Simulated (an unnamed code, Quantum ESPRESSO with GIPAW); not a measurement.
## SrHN: from the crystal structure to its NMR spectrum

Wanted: NMR shieldings and quadrupolar couplings for each site of SrHN.

Method: DFT, PBEsol, plane-wave PAW (pslibrary 1.0.0 recipes), scalar-relativistic, GIPAW; a patched development version of the program, in Quantum ESPRESSO with GIPAW 8.0dev (patched build).

**1. Set-up**

It takes space group Pnma (No. 62, orthorhombic). The conventional cell has a = 7.542 Å, b = 3.953 Å, c = 5.600 Å, α = 90.00°, β = 90.00°, γ = 90.00°. Nearest to Sr lie 6 N at 2.52 to 3.10 Å and 3 H at 2.54 to 2.62 Å. N has 3 H at 1.04 to 2.94 Å and 6 Sr at 2.52 to 3.10 Å nearest. H has 1 N at 1.04 Å and 2 H at 2.32 Å and 3 Sr at 2.54 to 2.62 Å nearest. Farther neighbours and most contacts between anions are not listed.

The cell is a computed entry of the Materials Project; it need not be the form that is stable at ambient conditions.

This structure had its atoms relaxed beforehand (DFT, PBEsol, plane-wave PAW (pslibrary 1.0.0 recipes), Quantum ESPRESSO with GIPAW), starting from the database entry, since shieldings follow bond lengths closely.

**2. The SCF step**

The shielding is a linear response of the occupied states, which this run provides. It is converged far beyond what an energy needs, since the response uses the wavefunctions themselves. No empty states are asked for: the response is solved without them. The mesh has a spacing of 0.23 Å⁻¹ at most. The PAW files were made with ld1.x from the pslibrary 1.0.0 recipes, with GIPAW reconstruction switched on.

The input, run_scf.py:

```python
from ase import Atoms
from ase.calculators.espresso import Espresso, EspressoProfile

atoms = Atoms(
    ['Sr', 'Sr', 'Sr', 'Sr', 'N', 'N', 'N', 'N', 'H', 'H', 'H', 'H'],
    cell=[
        [7.54225214, 0.00000000, 0.00000000],
        [0.00000000, 3.95267920, 0.00000000],
        [0.00000000, 0.00000000, 5.59960362],
    ],
    scaled_positions=[
        [0.64922427, 0.25000000, 0.81312897],
        [0.14922427, 0.25000000, 0.68687103],
        [0.85077573, 0.75000000, 0.31312897],
        [0.35077573, 0.75000000, 0.18687103],
        [0.88505101, 0.75000000, 0.76120467],
        [0.38505101, 0.75000000, 0.73879533],
        [0.61494899, 0.25000000, 0.26120467],
        [0.11494899, 0.25000000, 0.23879533],
        [0.98160563, 0.75000000, 0.89487413],
        [0.48160562, 0.75000000, 0.60512587],
        [0.51839437, 0.25000000, 0.39487413],
        [0.01839438, 0.25000000, 0.10512587],
    ],
    pbc=True,
)
atoms.calc = Espresso(
    profile=EspressoProfile(command='mpirun -np 4 pw.x -nk 4', pseudo_dir='./'),
    pseudopotentials={
        'Sr': 'Sr.pbesol-spn-kjpaw_psl.1.0.0-gipaw.UPF',
        'N': 'N.pbesol-n-kjpaw_psl.1.0.0-gipaw.UPF',
        'H': 'H.pbesol-kjpaw_psl.1.0.0-gipaw.UPF',
    },
    input_data={
        'control': {'calculation': 'scf', 'prefix': 'x', 'outdir': './tmp/'},
        'system': {'ecutwfc': 55, 'ecutrho': 340, 'nbnd': 32},
        'electrons': {'conv_thr': 1.0e-10, 'mixing_beta': 0.7, 'electron_maxstep': 100},
    },
    kpts=(4, 7, 5),
    koffset=(1, 1, 1),
)
print('energy', atoms.get_potential_energy(), 'eV')
```

ASE writes espresso.pwi from it and starts pw.x, whose log goes to espresso.pwo.

The input, espresso.pwi:

```
&CONTROL
   calculation      = 'scf'
   outdir           = './tmp/'
   prefix           = 'x'
   pseudo_dir       = './'
/
&SYSTEM
   nbnd             = 32
   ecutwfc          = 55
   ecutrho          = 340
   ntyp             = 3
   nat              = 12
   ibrav            = 0
/
&ELECTRONS
   electron_maxstep = 100
   conv_thr         = 1e-10
   mixing_beta      = 0.7
/
&IONS
/
&CELL
/
&FCP
/
&RISM
/
ATOMIC_SPECIES
Sr 87.62 Sr.pbesol-spn-kjpaw_psl.1.0.0-gipaw.UPF
N 14.007 N.pbesol-n-kjpaw_psl.1.0.0-gipaw.UPF
H 1.008 H.pbesol-kjpaw_psl.1.0.0-gipaw.UPF

K_POINTS automatic
4 7 5  1 1 1

CELL_PARAMETERS angstrom
7.54225214000000 0.00000000000000 0.00000000000000
0.00000000000000 3.95267920000000 0.00000000000000
0.00000000000000 0.00000000000000 5.59960362000000

ATOMIC_POSITIONS angstrom
Sr 4.8966131397 0.9881698000 4.5531999239  
Sr 1.1254870697 0.9881698000 3.8462055061  
Sr 6.4167650703 2.9645094000 1.7533981139  
Sr 2.6456390003 2.9645094000 1.0464036961  
N 6.6752778742 2.9645094000 4.2624444257  
N 2.9041518042 2.9645094000 4.1369610043  
N 4.6381003358 0.9881698000 1.4626426157  
N 0.8669742658 0.9881698000 1.3371591943  
H 7.4035171635 2.9645094000 5.0109404178  
H 3.6323910181 2.9645094000 3.3884650122  
H 3.9098610465 0.9881698000 2.2111386078  
H 0.1387350519 0.9881698000 0.5886632022
```

On the command line:

```sh
$ python run_scf.py
```

Output:

```text
Warning: card &CELL ignored
Warning: card &FCP ignored
Warning: card &RISM ignored
[...]
as large as its charge; the limit is 4.5
     Functions over the limit replaced by smooth ones with the moment of the charge, as mend_augmentation asks: 2
     This moves results (see INPUT_PW). Waves and levels in the save fit builds from 8.0dev_s219 on
     using ibrav=0 with symmetry is DISCOURAGED, use correct ibrav instead

     bravais-lattice index     =            0
     lattice parameter (alat)  =      14.2528  a.u.
     unit-cell volume          =    1126.5397 (a.u.)^3
     number of atoms/cell      =           12
     number of atomic types    =            3
     number of electrons       =        64.00
     number of Kohn-Sham states=           32
     kinetic-energy cutoff     =      55.0000  Ry
     charge density cutoff     =     340.0000  Ry
     scf convergence threshold =      1.0E-10
     mixing beta               =       0.7000
     number of iterations used =            8  plain     mixing
     Exchange-correlation= SLA-PW-PSX-PSC
                           (   1   4  10   8   0   0   0)
[...]
Sr               10.00    87.62000     Sr( 1.00)
     N                 5.00    14.00700     N ( 1.00)
     H                 1.00     1.00800     H ( 1.00)

      8 Sym. Ops., with inversion, found ( 6 have fractional translation)
[...]
number of k points=    24
[...]
Dense  grid:   119175 G-vectors     FFT dimensions: (  90,  48,  64)

     Smooth grid:    62073 G-vectors     FFT dimensions: (  72,  36,  50)

     Check: negative core charge=   -0.000005

     Initial potential from superposition of free atoms

     starting charge      63.9717, renormalised to      64.0000
     Starting wfcs are   52 randomized atomic wfcs

     Self-consistent Calculation

     iteration #  1     ecut=    55.00 Ry     beta= 0.70
     Davidson diagonalization with overlap
     ethr =  1.00E-02,  avg # of iterations =  2.0

     total energy              =   -1140.15748101 Ry
     estimated scf accuracy    <       3.33897813 Ry

     iteration #  2     ecut=    55.00 Ry     beta= 0.70
     Davidson diagonalization with overlap
     ethr =  5.22E-03,  avg # of iterations =  4.5

     total energy              =   -1140.61994087 Ry
     estimated scf accuracy    <       7.90981662 Ry

     iteration #  3     ecut=    55.00 Ry     beta= 0.70
     Davidson diagonalization with overlap
     ethr =  5.22E-03,  avg # of iterations =  3.4

     total energy              =   -1141.90288978 Ry
     estimated scf accuracy    <       0.03207041 Ry

[...]
total energy              =   -1141.92737620 Ry
[...]
iteration # 14     ecut=    55.00 Ry     beta= 0.70
     Davidson diagonalization with overlap
     ethr =  7.28E-13,  avg # of iterations =  1.0

     total energy              =   -1141.92737620 Ry
     estimated scf accuracy    <          2.6E-10 Ry

     iteration # 15     ecut=    55.00 Ry     beta= 0.70
     Davidson diagonalization with overlap
     ethr =  4.05E-13,  avg # of iterations =  2.0

     End of self-consistent calculation
     [one-electron energies left out]

!    total energy              =   -1141.92737620 Ry
     total all-electron energy =    -25862.849815 Ry
     estimated scf accuracy    <          2.7E-11 Ry

     The total energy is the sum of the following terms:
     one-electron contribution =     -50.29750254 Ry
     hartree contribution      =      56.64706247 Ry
     xc contribution           =     -98.78358116 Ry
     ewald contribution        =    -267.38755504 Ry
     one-center paw contrib.   =    -782.10579993 Ry

     convergence has been achieved in  15 iterations
[...]
JOB DONE.
```

Wall time 67 s (4 MPI ranks of Arm Neoverse V1, shared host); peak memory 1 GiB.

It converged in 15 cycles to an estimated accuracy of 3e-11 Ry, on 24 irreducible k-points.

**3. Magnetic response**

A uniform field breaks periodicity, so gipaw.x applies it as a wave of small q and takes the limit. It solves for the first-order states, builds the induced current and gets the field at each nucleus by Biot–Savart; the PAW spheres add what the smooth waves miss near the nuclei. pawproj makes the reconstruction use the PAW data sets' own projectors.

The input, nmr.in:

```
&inputgipaw
  job = 'nmr'
  prefix = 'x'
  tmp_dir = './tmp/'
  restart_mode = 'from_scratch'
  verbosity = 'low'
  q_gipaw = 0.01
  spline_ps = .true.
  conv_threshold = 1.0d-11
  use_nmr_macroscopic_shape = .false.
  pawproj(1) = .true.
  pawproj(2) = .true.
  pawproj(3) = .true.
/
```

On the command line:

```sh
$ mpirun -np 4 gipaw.x -in nmr.in > nmr.out
```

Output:

```text
[banner, memory and clock lines left out]
[a note of our patched build left out]

     Parallelizing q-star over 1 images

     IMPORTANT: XC functional enforced from input :
     Exchange-correlation= PBESOL
                           (   1   4  10   8   0   0   0)
     Any further DFT definition will be discarded
     Please, verify this is what you really want

     In N.pbesol-n-kjpaw_psl.1.0.0-gipaw.UPF the largest augmentation function (projectors 1 and 4, L = 1) is 9.4 times
     as large as its charge; the limit is 4.5
     Functions over the limit replaced by smooth ones with the moment of the charge, as in the saved run: 2

     Check: negative core charge=   -0.000005
[...]
projs nearly linearly dependent: l=0  n1,n2= 1, 2  s=  0.99265140
[...]
projs nearly linearly dependent: l=0  n1,n2= 1, 2  s=  0.99970544
[...]
alpha_pv=     66.9103 eV

     spline_ps is .false., expect some extrapolation errors

     q-space interpolation up to    66.00 Rydberg

     GIPAW job: nmr
     NMR macroscopic correction: no
[...]
Computing the magnetic susceptibility     isolve=0    ethr=  0.1000E-10
     Starting from scratch
     k-point #    1 of    24      pool #  1    cpu time:       1.5
[...]
End of magnetic susceptibility calculation

     f-sum rule (1st term):
           -69.5495          0.0000          0.0000
             0.0000        -69.5029          0.0000
             0.0000          0.0000        -69.5557

     f-sum rule (2nd term):
            -0.7644          0.0000          0.0000
             0.0000         -0.8012          0.0000
             0.0000          0.0000         -0.7578

     f-sum rule (should be   -70.3152):
           -70.3139          0.0000          0.0000
             0.0000        -70.3041          0.0000
             0.0000          0.0000        -70.3135

[... susceptibilities left out ...]
     Contributions to the NMR chemical shifts: -------------------------------

     Macroscopic shape contribution in ppm:                    0.00
             0.0000          0.0000          0.0000
             0.0000          0.0000          0.0000
             0.0000          0.0000          0.0000

     Core contribution in ppm:

     Atom  1  Sr  pos: (  0.649224  0.131018  0.603692)  core sigma:        3439.71
     Atom  2  Sr  pos: (  0.149224  0.131018  0.509955)  core sigma:        3439.71
     Atom  3  Sr  pos: (  0.850776  0.393054  0.232477)  core sigma:        3439.71
     Atom  4  Sr  pos: (  0.350776  0.393054  0.138739)  core sigma:        3439.71
     Atom  5  N   pos: (  0.885051  0.393054  0.565142)  core sigma:         235.22
     Atom  6  N   pos: (  0.385051  0.393054  0.548505)  core sigma:         235.22
     Atom  7  N   pos: (  0.614949  0.131018  0.193927)  core sigma:         235.22
     Atom  8  N   pos: (  0.114949  0.131018  0.177289)  core sigma:         235.22
     Atom  9  H   pos: (  0.981606  0.393054  0.664383)  core sigma:           0.00
     Atom 10  H   pos: (  0.481606  0.393054  0.449264)  core sigma:           0.00
     Atom 11  H   pos: (  0.518394  0.131018  0.293167)  core sigma:           0.00
     Atom 12  H   pos: (  0.018394  0.131018  0.078049)  core sigma:           0.00

     Bare contribution in ppm:

     Atom  1  Sr  pos: (  0.649224  0.131018  0.603692)  bare sigma:          74.66
[...]
Atom  2  Sr  pos: (  0.149224  0.131018  0.509955)  bare sigma:          74.66
[...]
Atom  3  Sr  pos: (  0.850776  0.393054  0.232477)  bare sigma:          74.66
[...]
Atom  4  Sr  pos: (  0.350776  0.393054  0.138739)  bare sigma:          74.66
[...]
Atom  5  N   pos: (  0.885051  0.393054  0.565142)  bare sigma:         -65.99
[...]
Atom  6  N   pos: (  0.385051  0.393054  0.548505)  bare sigma:         -65.99
[...]
Atom  7  N   pos: (  0.614949  0.131018  0.193927)  bare sigma:         -65.99
[...]
Atom  8  N   pos: (  0.114949  0.131018  0.177289)  bare sigma:         -65.99
[...]
Atom  9  H   pos: (  0.981606  0.393054  0.664383)  bare sigma:          21.93
[...]
Atom 10  H   pos: (  0.481606  0.393054  0.449264)  bare sigma:          21.93
[...]
Atom 11  H   pos: (  0.518394  0.131018  0.293167)  bare sigma:          21.93
[...]
Atom 12  H   pos: (  0.018394  0.131018  0.078049)  bare sigma:          21.93
[...]
Diamagnetic contribution in ppm:

     Atom  1  Sr  pos: (  0.649224  0.131018  0.603692)  dia sigma:         -26.25
[...]
Atom  2  Sr  pos: (  0.149224  0.131018  0.509955)  dia sigma:         -26.25
[...]
Atom  3  Sr  pos: (  0.850776  0.393054  0.232477)  dia sigma:         -26.25
[...]
Atom  4  Sr  pos: (  0.350776  0.393054  0.138739)  dia sigma:         -26.25
[...]
Atom  5  N   pos: (  0.885051  0.393054  0.565142)  dia sigma:           6.07
[...]
Atom  6  N   pos: (  0.385051  0.393054  0.548505)  dia sigma:           6.07
[...]
Atom 11  H   pos: (  0.518394  0.131018  0.293167)  dia sigma:           1.06
[...]
Atom 12  H   pos: (  0.018394  0.131018  0.078049)  dia sigma:           1.06
[...]
Paramagnetic contribution in ppm:

     Atom  1  Sr  pos: (  0.649224  0.131018  0.603692)  para sigma:       -1838.81
[...]
Atom  2  Sr  pos: (  0.149224  0.131018  0.509955)  para sigma:       -1838.81
[...]
Atom  3  Sr  pos: (  0.850776  0.393054  0.232477)  para sigma:       -1838.81
[...]
Atom  4  Sr  pos: (  0.350776  0.393054  0.138739)  para sigma:       -1838.81
[...]
Atom  5  N   pos: (  0.885051  0.393054  0.565142)  para sigma:        -175.61
[...]
Atom  6  N   pos: (  0.385051  0.393054  0.548505)  para sigma:        -175.61
[...]
Atom  7  N   pos: (  0.614949  0.131018  0.193927)  para sigma:        -175.61
[...]
Atom  8  N   pos: (  0.114949  0.131018  0.177289)  para sigma:        -175.61
[...]
Atom  9  H   pos: (  0.981606  0.393054  0.664383)  para sigma:           0.00
[...]
Atom 10  H   pos: (  0.481606  0.393054  0.449264)  para sigma:           0.00
[...]
Atom 11  H   pos: (  0.518394  0.131018  0.293167)  para sigma:           0.00
[...]
Atom 12  H   pos: (  0.018394  0.131018  0.078049)  para sigma:           0.00
[...]
Paramagnetic US occ-occ contribution in ppm:

     Atom  1  Sr  pos: (  0.649224  0.131018  0.603692)  para_oo sigma:          -4.20
[...]
Atom  2  Sr  pos: (  0.149224  0.131018  0.509955)  para_oo sigma:          -4.20
[...]
Atom  3  Sr  pos: (  0.850776  0.393054  0.232477)  para_oo sigma:          -4.20
[...]
Atom  4  Sr  pos: (  0.350776  0.393054  0.138739)  para_oo sigma:          -4.20
[...]
Atom  5  N   pos: (  0.885051  0.393054  0.565142)  para_oo sigma:           0.00
[...]
Atom  6  N   pos: (  0.385051  0.393054  0.548505)  para_oo sigma:           0.00
[...]
Atom  7  N   pos: (  0.614949  0.131018  0.193927)  para_oo sigma:           0.00
[...]
Atom  8  N   pos: (  0.114949  0.131018  0.177289)  para_oo sigma:           0.00
[...]
Atom  9  H   pos: (  0.981606  0.393054  0.664383)  para_oo sigma:           0.00
[...]
Atom 10  H   pos: (  0.481606  0.393054  0.449264)  para_oo sigma:           0.00
[...]
Atom 11  H   pos: (  0.518394  0.131018  0.293167)  para_oo sigma:           0.00
[...]
Atom 12  H   pos: (  0.018394  0.131018  0.078049)  para_oo sigma:           0.00
[...]
Paramagnetic US L_R Q_R contribution in ppm:

     Atom  1  Sr  pos: (  0.649224  0.131018  0.603692)  para_lq sigma:         809.89
[...]
Atom  2  Sr  pos: (  0.149224  0.131018  0.509955)  para_lq sigma:         809.89
[...]
Atom  3  Sr  pos: (  0.850776  0.393054  0.232477)  para_lq sigma:         809.89
[...]
Atom  4  Sr  pos: (  0.350776  0.393054  0.138739)  para_lq sigma:         809.89
[...]
Atom  5  N   pos: (  0.885051  0.393054  0.565142)  para_lq sigma:         -56.15
[...]
Atom  6  N   pos: (  0.385051  0.393054  0.548505)  para_lq sigma:         -56.15
[...]
Atom  7  N   pos: (  0.614949  0.131018  0.193927)  para_lq sigma:         -56.15
[...]
Atom  8  N   pos: (  0.114949  0.131018  0.177289)  para_lq sigma:         -56.15
[...]
Atom  9  H   pos: (  0.981606  0.393054  0.664383)  para_lq sigma:           0.00
[...]
Atom 10  H   pos: (  0.481606  0.393054  0.449264)  para_lq sigma:           0.00
[...]
Atom 11  H   pos: (  0.518394  0.131018  0.293167)  para_lq sigma:           0.00
[...]
Atom 12  H   pos: (  0.018394  0.131018  0.078049)  para_lq sigma:           0.00
[...]
Total NMR chemical shifts in ppm: ---------------------------------------
     (adopting the Simpson convention for anisotropy and asymmetry)-----------

     Atom  1  Sr  pos: (  0.649224  0.131018  0.603692)  Total sigma:        2454.99
          2446.9052         -0.0000        -58.4875
            -0.0000       2438.7065          0.0000
           -12.1019         -0.0000       2479.3719

     Sr      1    anisotropy:     70.49    eta:    0.3068
[...]
Atom  2  Sr  pos: (  0.149224  0.131018  0.509955)  Total sigma:        2454.99
[... its tensor is left out ...]
     Atom  3  Sr  pos: (  0.850776  0.393054  0.232477)  Total sigma:        2454.99
[... its tensor is left out ...]
     Atom  4  Sr  pos: (  0.350776  0.393054  0.138739)  Total sigma:        2454.99
[... its tensor is left out ...]
     Atom  5  N   pos: (  0.885051  0.393054  0.565142)  Total sigma:         -56.45
           -89.6007          0.0000        -99.9859
             0.0000         13.1533         -0.0000
           -84.5499         -0.0000        -92.8961

     N       5    anisotropy:   -190.62    eta:    0.0954
[...]
Atom  6  N   pos: (  0.385051  0.393054  0.548505)  Total sigma:         -56.45
[... its tensor is left out ...]
     Atom  7  N   pos: (  0.614949  0.131018  0.193927)  Total sigma:         -56.45
[... its tensor is left out ...]
     Atom  8  N   pos: (  0.114949  0.131018  0.177289)  Total sigma:         -56.45
[... its tensor is left out ...]
     Atom  9  H   pos: (  0.981606  0.393054  0.664383)  Total sigma:          22.99
            19.9324          0.0000         -3.2451
             0.0000         25.7281          0.0000
            -2.3590          0.0000         23.3139

     H       9    anisotropy:     -6.96    eta:    0.1793
[...]
Atom 10  H   pos: (  0.481606  0.393054  0.449264)  Total sigma:          22.99
[... its tensor is left out ...]
     Atom 11  H   pos: (  0.518394  0.131018  0.293167)  Total sigma:          22.99
[... its tensor is left out ...]
     Atom 12  H   pos: (  0.018394  0.131018  0.078049)  Total sigma:          22.99
[... its tensor is left out ...]
```

Elapsed: 15 min, on 4 MPI ranks; peak memory 0.58 GiB.

The f-sum rule is met to 0.011 of 70.3 (0.02 %). Converged shieldings require that this miss be small, but a small miss does not prove them. This build smooths some augmentation functions of the files as it reads them, which, it says, moves results; by how much was not measured here.

From the symmetric part of each tensor, with principal values σ11 ≤ σ22 ≤ σ33: σ_iso is their mean, the span is σ33 − σ11 and the skew 3(σ_iso − σ22)/span. (gipaw.x prints an anisotropy in another convention.)

```csv
site,atom no.,atoms in cell,σ_iso (ppm),span (ppm),skew
Sr,1,4,2455,78,0.63
N,5,4,-56.4,196.7,-0.88
H,9,4,22.99,7.38,-0.77
```

The macroscopic shape term is switched off. For a spherical sample the valence susceptibility of this run would add about 6 ppm to every site, a rough estimate, since the susceptibility converges slowly and lacks part of the PAW terms. Differences within the crystal don't depend on it, but shieldings of different compounds can't be compared to better than a few ppm without it.

In this run the largest span is that of N (site symmetry m), with principal values -183.5, 1.0 and 13.2 ppm. On N the least shielded direction lies along its short bond to H.

(Part 1 of 2 ends here.)

[Banner, clock, file and message-heading lines were taken out of the pw.x and gipaw.x logs.]

[Logs are printed without paths, hosts, clocks, repeated set-up lines and the standing remarks that a program may print on its own settings, such as how far it seeks lower states.]

[Hosts, paths, dates, database ids (printed as entryN), source tags and the programs' standing remarks are cut or masked in the printed files.]

[Where no reference line passes its bar on scatter, no shift is given, so a measured shift of this compound may stand uncompared.]
